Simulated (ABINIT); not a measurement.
# Beyond one shot: Diamond (Fd-3m, 2 atoms a cell)

Wanted: G0W0 and self-consistent gaps of Diamond (Fd-3m, 2 atoms a cell), with the cost of the cycles.

Calculated with ABINIT 10.8.3; LDA and many-body steps on it, plane waves.

**What was measured.**

- Gap 5.5 eV: band gap, experimental literature value; bulk crystal (quoted in “Fermi level pinning by defects can explain the large reported carbon 1s binding energy variations in diamond”, 2019, arxiv:1902.02958).

- Gap 5.47 eV: experimental band gap used as input; bulk crystal (quoted in “Enhanced Electron Emission Performance and Air‐Surface Stability in ScO‐Terminated Diamond for Thermionic Energy Converters”, 2024, pmc:11600692).

## (1) The starting structure

The structure is cubic, space group Fd-3m (No. 227). Conventional cell: a = 3.567 Å, b = 3.567 Å, c = 3.567 Å, α = 90.00°, β = 90.00°, γ = 90.00°. Nearest to C lie 4 C at 1.54 Å.

The cell and positions come from the Crystallography Open Database and are kept as given unless a step says otherwise.

## (2) Empty states on the mesh, 6×6×6 mesh, 30 bands

This step: ABINIT 10.8.3; DFT, LDA, plane waves, norm-conserving pseudopotentials.

The sums over transitions need many empty states on a uniform mesh; this step solves for them.

The input, run.abi:

```
acell 3*1.0 Angstrom
rprim 
  -0.000000000000 1.783370000000 1.783370000000
  1.783370000000 -0.000000000000 1.783370000000
  1.783370000000 1.783370000000 0.000000000000
ntypat 1
znucl 6
natom 2
typat 1 1
xred 
  -0.000000000000 0.000000000000 0.000000000000
  0.250000000000 0.250000000000 0.250000000000
pp_dirpath "pseudos"
pseudos "C.upf"
ecut 37
ngkpt 6 6 6
nshiftk 1
shiftk 0 0 0
kptopt 1
chksymbreak 0
irdden 1
istwfk *1
nband 30
prtvol 0
optdriver 6
gwr_task "HDIAGO"
paral_kgb 0
occopt 1
indata_prefix "in"
outdata_prefix "out"
tmpdata_prefix "tmp"
```

On the command line:

```bash
$ OMP_NUM_THREADS=1 mpirun -n 4 abinit run.abi > log
```

The program printed:

```text
.Version 10.8.3 of ABINIT. v10.8.2 released Aug 2026.

 Symmetries : space group Fd -3 m (#227); Bravais cF (face-center cubic)
[... echo of the input left out ...]
== DATASET  1 ==================================================================
-   mpi_nproc: 4, omp_nthreads: 1 (-1 if OMP is not activated)

--- !DatasetInfo
iteration_state: {dtset: 1, }
dimensions: {natom: 2, nkpt: 16, mband: 30, nsppol: 1, nspinor: 1, nspden: 1, mpw: 869, }
cutoff_energies: {ecut:  37.0, pawecutdg:  -1.0, }
[...]
Indirect band gap semiconductor
 Fundamental gap:     4.162 (eV)
   VBM:    10.035 (eV) at k: [ 0.0000E+00,  0.0000E+00,  0.0000E+00]
   CBM:    14.197 (eV) at k: [ 3.3333E-01,  3.3333E-01,  0.0000E+00]
 Direct gap:         5.561 (eV) at k: [ 0.0000E+00,  0.0000E+00,  0.0000E+00]

== END DATASET(S) ==============================================================
================================================================================

 -outvars: echo values of variables after computation  --------
           etotal      0.0000000000E+00
            nband          30
             nkpt          16
          spgroup         227
 [... the other variables as echoed above ...]

 Calculation completed.
```

Run time: 3.8 s. Hardware: 4 MPI ranks of Arm Neoverse V2, shared host; peak memory 0.3 GiB; 15 s of CPU time.

Numbers from this step:

```
gap                                                           : 4.162 eV
k of the valence top                                          : 0, 0, 0
k of the conduction bottom                                    : 0.3333, 0.3333, 0
least direct gap                                              : 5.561 eV
k points computed                                             : 16
lowest point of the top converged band, above the valence top : 53.2144 eV
```

On this mesh the gap is 4.162 eV.

The density comes from a self-consistent run that is not shown.

## (3) Screening, 6×6×6 mesh, 22 bands, screening to 108.8 eV

The RPA dielectric matrix is built and inverted for each q.

This step: RPA screening on LDA, plane waves, norm-conserving pseudopotentials.

run.abi: that of step 2 with these lines changed.

```diff
@@ -20,10 +20,11 @@
 chksymbreak 0
-irdden 1
 istwfk *1
-nband 30
-prtvol 0
-optdriver 6
-gwr_task "HDIAGO"
-paral_kgb 0
 occopt 1
+irdwfk 1
+optdriver 3
+nband 22
+ecuteps 4
+inclvkb 2
+awtr 1
+symchi 1
 indata_prefix "in"
```

The program printed:

```text
.Version 10.8.3 of ABINIT. v10.8.2 released Aug 2026.

 Symmetries : space group Fd -3 m (#227); Bravais cF (face-center cubic)
[... echo of the input left out ...]
== DATASET  1 ==================================================================
-   mpi_nproc: 4, omp_nthreads: 1 (-1 if OMP is not activated)

--- !DatasetInfo
iteration_state: {dtset: 1, }
dimensions: {natom: 2, nkpt: 16, mband: 22, nsppol: 1, nspinor: 1, nspden: 1, mpw: 869, }
cutoff_energies: {ecut:  37.0, pawecutdg:  -1.0, }
electrons: {nelect:   8.00000000E+00, charge:   0.00000000E+00, occopt:   1.00000000E+00, tsmear:   1.00000000E-02, }

 SCREENING: Calculation of the susceptibility and dielectric matrices

 Based on a program developped by R.W. Godby, V. Olevano, G. Onida, and L. Reining.
 Incorporated in ABINIT by V. Olevano, G.-M. Rignanese, and M. Torrent.
.Using double precision arithmetic ; gwpc =  8

[... cell and pseudopotentials left out ...]
--------------------------------------------------------------------------------

 ==== K-mesh for the wavefunctions ====
 Number of points in the irreducible wedge :    16
[... list of points left out ...]
 Together with 48 symmetry operations and time-reversal symmetry
 yields   216 points in the full Brillouin Zone.

 ==== Q-mesh for the screening function ====
 Number of points in the irreducible wedge :    16
[... list of points left out ...]
 Together with 48 symmetry operations and time-reversal symmetry
 yields   216 points in the full Brillouin Zone.

 setmesh: FFT mesh size selected  =    20x   20x   20
          total number of points  =         8000

 vcoul_init : cutoff-mode = AUXILIARY_FUNCTION
 q-points for optical limit:   1
     1)      0.000010    0.000020    0.000030

- screening: taking advantage of time-reversal symmetry
- Maximum band index for partially occupied states nbvw = 4
- Remaining bands to be divided among processors   nbcw = 18
- Number of bands treated by each node ~4

 Number of electrons calculated from density =    8.0000; Expected =    8.0000
 average of density, n =  0.104505
 r_s =    1.3170
 omega_plasma =   31.1835 [eV]

 calculating chi0 at frequencies [eV] :
  1    0.000000E+00    0.000000E+00
  2    0.000000E+00    3.118352E+01

--------------------------------------------------------------------------------
  q-point number  1        q = ( 0.000000, 0.000000, 0.000000) [r.l.u.]
--------------------------------------------------------------------------------
[... chi0 elements left out ...]
 For q-point:  0.000010 0.000020 0.000030
  dielectric constant =   5.9709
  dielectric constant without local fields =   6.2193

  Average fulfillment of the sum rule on Im[epsilon] for q-point    1 :     53.03  [%]
[... wings left out ...]
  q-point number  2        q = ( 0.166667, 0.000000, 0.000000) [r.l.u.]
--------------------------------------------------------------------------------
[... chi0 elements left out ...]
  Average fulfillment of the sum rule on Im[epsilon] for q-point    2 :     87.80  [%]

 [... 14 further q-points ...]
```

Elapsed: 3 s, on 4 MPI ranks; peak memory 0.09 GiB; 12 s of CPU time.

Numbers from this step:

- ε∞ with local fields, on this mesh, along the program's q direction: 5.971
- the same without local fields: 6.219
- plasma frequency: 31.18 eV
- plane waves in the screening matrix: 27

Local fields lower ε∞ by 4 %. On a Γ-centred mesh this coarse the value itself is usually too large, while a short band sum pulls it down.

## (4) G0W0

The self-energy is evaluated for the states that the input lists, and the levels follow from it, in one-shot runs by the linearised quasiparticle equation.

This step: G0W0 on LDA, plane waves, norm-conserving pseudopotentials.

run.abi: that of step 3 with these lines changed.

```diff
@@ -23,8 +23,17 @@
 irdwfk 1
-optdriver 3
+optdriver 4
 nband 22
+gwcalctyp 0
+ecutsigx 37
+symsigma 1
+nkptgw 2
+kptgw 
+  0.0000000000 0.0000000000 0.0000000000
+  0.3333333333 0.3333333333 0.0000000000
+bdgw 
+  2 7
+  3 6
 ecuteps 4
-inclvkb 2
-awtr 1
-symchi 1
+irdscr 1
+ppmodel 1
 indata_prefix "in"
```

The program printed:

```text
.Version 10.8.3 of ABINIT. v10.8.2 released Aug 2026.

 Symmetries : space group Fd -3 m (#227); Bravais cF (face-center cubic)
[... echo of the input left out ...]
== DATASET  1 ==================================================================
-   mpi_nproc: 4, omp_nthreads: 1 (-1 if OMP is not activated)

--- !DatasetInfo
iteration_state: {dtset: 1, }
dimensions: {natom: 2, nkpt: 16, mband: 22, nsppol: 1, nspinor: 1, nspden: 1, mpw: 869, }
cutoff_energies: {ecut:  37.0, pawecutdg:  -1.0, }
electrons: {nelect:   8.00000000E+00, charge:   0.00000000E+00, occopt:   1.00000000E+00, tsmear:   1.00000000E-02, }

 SIGMA: Calculation of the GW corrections

 Based on a program developped by R.W. Godby, V. Olevano, G. Onida, and L. Reining.
 Incorporated in ABINIT by V. Olevano, G.-M. Rignanese, and M. Torrent.
.Using double precision arithmetic ; gwpc =  8

[... cell and pseudopotentials left out ...]
--------------------------------------------------------------------------------

 ==== K-mesh for the wavefunctions ====
 Number of points in the irreducible wedge :    16
[... list of points left out ...]
 Together with 48 symmetry operations and time-reversal symmetry
 yields   216 points in the full Brillouin Zone.

 ==== Q-mesh for screening function ====
 Number of points in the irreducible wedge :    16
[... list of points left out ...]
 Together with 48 symmetry operations and time-reversal symmetry
 yields   216 points in the full Brillouin Zone.

 vcoul_init : cutoff-mode = AUXILIARY_FUNCTION
 q-points for optical limit:   1
     1)      0.000010    0.000020    0.000030
 setmesh: FFT mesh size selected  =    32x   32x   32
          total number of points  =        32768

 Number of electrons calculated from density =    8.0000; Expected =    8.0000
 average of density, n =  0.104505
 r_s =    1.3170
 omega_plasma =   31.1835 [eV]

 === KS Band Gaps ===
  >>>> For spin  1
   Minimum direct gap =   5.5609 [eV], located at k-point      :   0.0000  0.0000  0.0000
   Fundamental gap    =   4.1619 [eV], Top of valence bands at :   0.0000  0.0000  0.0000
                                       Bottom of conduction at :   0.3333  0.3333  0.0000
 SIGMA fundamental parameters:
 PLASMON POLE MODEL  1
 number of plane-waves for SigmaX                  869
 number of plane-waves for SigmaC and W             27
 number of plane-waves for wavefunctions           869
 number of bands                                    22
 number of independent spin polarizations            1
 number of spinorial components                      1
 number of k-points in IBZ                          16
 number of q-points in IBZ                          16
 number of symmetry operations                      48
 number of k-points in BZ                          216
 number of q-points in BZ                          216
 number of frequencies for dSigma/dE                 9
 frequency step for dSigma/dE [eV]                0.25
 number of omega for Sigma on real axis              0
 max omega for Sigma on real axis  [eV]           0.00
 zcut for avoiding poles [eV]                     0.10

 EPSILON^-1 parameters (SCR file):
 dimension of the eps^-1 matrix on file             27
 dimension of the eps^-1 matrix used                27
 number of plane-waves for wavefunctions           869
 number of bands                                    22
 number of q-points in IBZ                          16
 number of frequencies                               2
 number of real frequencies                          1
 number of imag frequencies                          1

 matrix elements of self-energy operator (all in [eV])

 Perturbative Calculation

--- !SelfEnergy_ee
iteration_state: {dtset: 1, }
kpoint     : [   0.000,    0.000,    0.000, ]
spin       : 1
KS_gap     :    5.561
QP_gap     :    7.214
Delta_QP_KS:    1.653
data: !SigmaeeData |
     Band     E0 <VxcDFT>   SigX SigC(E0)      Z dSigC/dE  Sig(E)    E-E0       E
        2  10.035 -16.825 -19.311   2.417   0.835  -0.197 -16.882  -0.057   9.978
        3  10.035 -16.825 -19.311   2.417   0.835  -0.197 -16.882  -0.057   9.978
        4  10.035 -16.825 -19.311   2.417   0.835  -0.197 -16.882  -0.057   9.978
        5  15.596 -15.621  -9.487  -4.227   0.837  -0.195 -14.025   1.596  17.192
        6  15.596 -15.621  -9.487  -4.227   0.837  -0.195 -14.025   1.596  17.192
        7  15.596 -15.621  -9.487  -4.227   0.837  -0.195 -14.025   1.596  17.192

--- !SelfEnergy_ee
iteration_state: {dtset: 1, }
kpoint     : [   0.333,    0.333,    0.000, ]
spin       : 1
KS_gap     :    9.488
QP_gap     :   11.161
Delta_QP_KS:    1.673
data: !SigmaeeData |
     Band     E0 <VxcDFT>   SigX SigC(E0)      Z dSigC/dE  Sig(E)    E-E0       E
        3   4.709 -15.944 -20.324   3.779   0.822  -0.217 -16.437  -0.493   4.216
        4   4.709 -15.944 -20.324   3.779   0.822  -0.217 -16.437  -0.493   4.216
        5  14.197 -14.412  -8.811  -4.205   0.845  -0.184 -13.233   1.180  15.377
        6  17.756 -13.422  -7.015  -4.943   0.845  -0.184 -12.186   1.237  18.993

== END DATASET(S) ==============================================================
================================================================================

 -outvars: echo values of variables after computation  --------
           etotal      0.0000000000E+00
            nband          22
             nkpt          16
          spgroup         227
 [... the other variables as echoed above ...]

 Calculation completed.
```

Elapsed: 1.5 s, on 4 MPI ranks; peak memory 0.12 GiB.

This step gave:

```
G0W0 gap on the points computed              : 5.399 eV
starting gap on the mesh                     : 4.162 eV
k of the valence top                         : 0, 0, 0
k of the conduction bottom                   : 0.3333, 0.3333, 0
Z at the valence top                         : 0.835
Z at the conduction bottom                   : 0.845
least direct G0W0 gap on the computed points : 7.214 eV
```

The gap on the mesh goes from 4.16 eV to 5.40 eV, a correction of +1.24 eV.

## (5) QSGW, cycle 1

This step: QSGW on LDA, plane waves, norm-conserving pseudopotentials.

run.abi: that of step 4 with these lines changed.

```diff
@@ -25,12 +25,40 @@
 nband 22
-gwcalctyp 0
+gwcalctyp 28
 ecutsigx 37
-symsigma 1
-nkptgw 2
+symsigma 0
+nkptgw 16
 kptgw 
   0.0000000000 0.0000000000 0.0000000000
+  0.1666666667 0.0000000000 0.0000000000
+  0.3333333333 0.0000000000 0.0000000000
+  0.5000000000 0.0000000000 0.0000000000
+  0.1666666667 0.1666666667 0.0000000000
+  0.3333333333 0.1666666667 0.0000000000
+  0.5000000000 0.1666666667 0.0000000000
+  -0.3333333333 0.1666666667 0.0000000000
+  -0.1666666667 0.1666666667 0.0000000000
   0.3333333333 0.3333333333 0.0000000000
+  0.5000000000 0.3333333333 0.0000000000
+  -0.3333333333 0.3333333333 0.0000000000
+  0.5000000000 0.5000000000 0.0000000000
+  0.5000000000 0.3333333333 0.1666666667
+  -0.3333333333 0.3333333333 0.1666666667
+  -0.3333333333 0.5000000000 0.1666666667
 bdgw 
-  2 7
-  3 6
+  1 14
+  1 14
+  1 14
+  1 14
+  1 14
+  1 14
+  1 14
+  1 14
+  1 14
+  1 14
+  1 14
+  1 14
+  1 14
+  1 14
+  1 14
+  1 14
 ecuteps 4
```

The program printed:

```text
.Version 10.8.3 of ABINIT. v10.8.2 released Aug 2026.

 Symmetries : space group Fd -3 m (#227); Bravais cF (face-center cubic)
[... echo of the input left out ...]
== DATASET  1 ==================================================================
-   mpi_nproc: 4, omp_nthreads: 1 (-1 if OMP is not activated)

--- !DatasetInfo
iteration_state: {dtset: 1, }
dimensions: {natom: 2, nkpt: 16, mband: 22, nsppol: 1, nspinor: 1, nspden: 1, mpw: 869, }
cutoff_energies: {ecut:  37.0, pawecutdg:  -1.0, }
electrons: {nelect:   8.00000000E+00, charge:   0.00000000E+00, occopt:   1.00000000E+00, tsmear:   1.00000000E-02, }

 SIGMA: Calculation of the GW corrections

 Based on a program developped by R.W. Godby, V. Olevano, G. Onida, and L. Reining.
 Incorporated in ABINIT by V. Olevano, G.-M. Rignanese, and M. Torrent.
.Using double precision arithmetic ; gwpc =  8

[... cell and pseudopotentials left out ...]
--------------------------------------------------------------------------------

 ==== K-mesh for the wavefunctions ====
 Number of points in the irreducible wedge :    16
[... list of points left out ...]
 Together with 48 symmetry operations and time-reversal symmetry
 yields   216 points in the full Brillouin Zone.

 ==== Q-mesh for screening function ====
 Number of points in the irreducible wedge :    16
[... list of points left out ...]
 Together with 48 symmetry operations and time-reversal symmetry
 yields   216 points in the full Brillouin Zone.

 vcoul_init : cutoff-mode = AUXILIARY_FUNCTION
 q-points for optical limit:   1
     1)      0.000010    0.000020    0.000030
 setmesh: FFT mesh size selected  =    32x   32x   32
          total number of points  =        32768

 Number of electrons calculated from density =    8.0000; Expected =    8.0000
[...]
QP_gap     :   17.134
Delta_QP_KS:    2.478
data: !SigmaeeData |
     Band     E_DFT   <VxcDFT>   E(N-1)  <Hhartree>   SigX  SigC[E(N-1)]    Z     dSigC/dE  Sig[E(N)]  DeltaE  E(N)_pert E(N)_diago
[...]
--- !SelfEnergy_ee
iteration_state: {dtset: 1, }
kpoint     : [  -0.333,    0.500,    0.167, ]
spin       : 1
KS_gap     :   16.036
QP_gap     :   18.578
Delta_QP_KS:    2.542
data: !SigmaeeData |
     Band     E_DFT   <VxcDFT>   E(N-1)  <Hhartree>   SigX  SigC[E(N-1)]    Z     dSigC/dE  Sig[E(N)]  DeltaE  E(N)_pert E(N)_diago
[...]
13    53.174   -13.734    53.174    66.908    -3.845    -7.607     1.000     0.000   -11.452     2.282    55.456    55.482
       14    53.174   -13.734    53.174    66.908    -3.845    -7.674     1.000     0.000   -11.519     2.215    55.389    55.636

 New Fermi energy :        4.695890E-01 Ha ,    1.277817E+01 eV
 New Exchange energy :    -3.190408E+00 Ha ,   -8.681543E+01 eV

 === QP Band Gaps ===
  >>>> For spin  1
   Minimum direct gap =   7.5301 [eV], located at k-point      :   0.0000  0.0000  0.0000
   Fundamental gap    =   5.6178 [eV], Top of valence bands at :   0.0000  0.0000  0.0000
                                       Bottom of conduction at :   0.3333  0.3333  0.0000

 writing QP data on file : out_QPS

 Convergence of QP corrections
 >>>>> For spin  1 <<<<<
.  kptgw no:  1; Maximum DeltaE = (   2.012  -0.110) for band index: 11
.  kptgw no:  2; Maximum DeltaE = (   2.025  -0.000) for band index:  5
.  kptgw no:  3; Maximum DeltaE = (   2.246   0.001) for band index:  8
[...]
.  kptgw no: 15; Maximum DeltaE = (  -0.167  -3.381) for band index: 14
.  kptgw no: 16; Maximum DeltaE = (   2.282  -2.116) for band index: 13

== END DATASET(S) ==============================================================
================================================================================

 -outvars: echo values of variables after computation  --------
           etotal      0.0000000000E+00
            nband          22
             nkpt          16
          spgroup         227
 [... the other variables as echoed above ...]

 Calculation completed.
```

The job ended after 32 s (4 MPI ranks; peak memory 0.86 GiB; 2.2 min of CPU time).

This step gave:

```yaml
quasiparticle_gap_on_the_mesh: 5.618 eV
gap_of_the_density_functional_on_the_mesh: 4.162 eV
k_of_the_valence_top: 0, 0, 0
k_of_the_conduction_bottom: 0.3333, 0.3333, 0
z_at_the_valence_top: 1
z_at_the_conduction_bottom: 1
least_direct_quasiparticle_gap_on_the_computed_points: 7.530 eV
```

Against G0W0 in ABINIT (6×6×6 mesh, 22 bands, screening to 108.8 eV, Godby-Needs plasmon pole), the gap moves by +0.219 eV.

(Part 1 of 3 ends here.)

[Paths, hosts, dates, memory and timing lines, banners, echoed tables and standing remarks are left out of the program output.]

[Logs are printed without paths, hosts, clocks, repeated set-up lines and the standing remarks that a program may print on its own settings, such as how far it seeks lower states.]

[Runs of the session that timed out or met a known fault of the program may be left out.]

[Hosts, paths, dates, database ids (printed as entryN), source tags and the programs' standing remarks are cut or masked in the printed files.]

[G0W0 gaps are taken among the corrected bands and points alone; a level outside them can change the order at an edge.]

[Where the unnamed code stands beside ABINIT at settings called matched, ABINIT's density can come from a denser mesh and the files from another edition; pairs whose starting gaps differed by over 0.03 eV were left out, so agreement reads better than it is.]
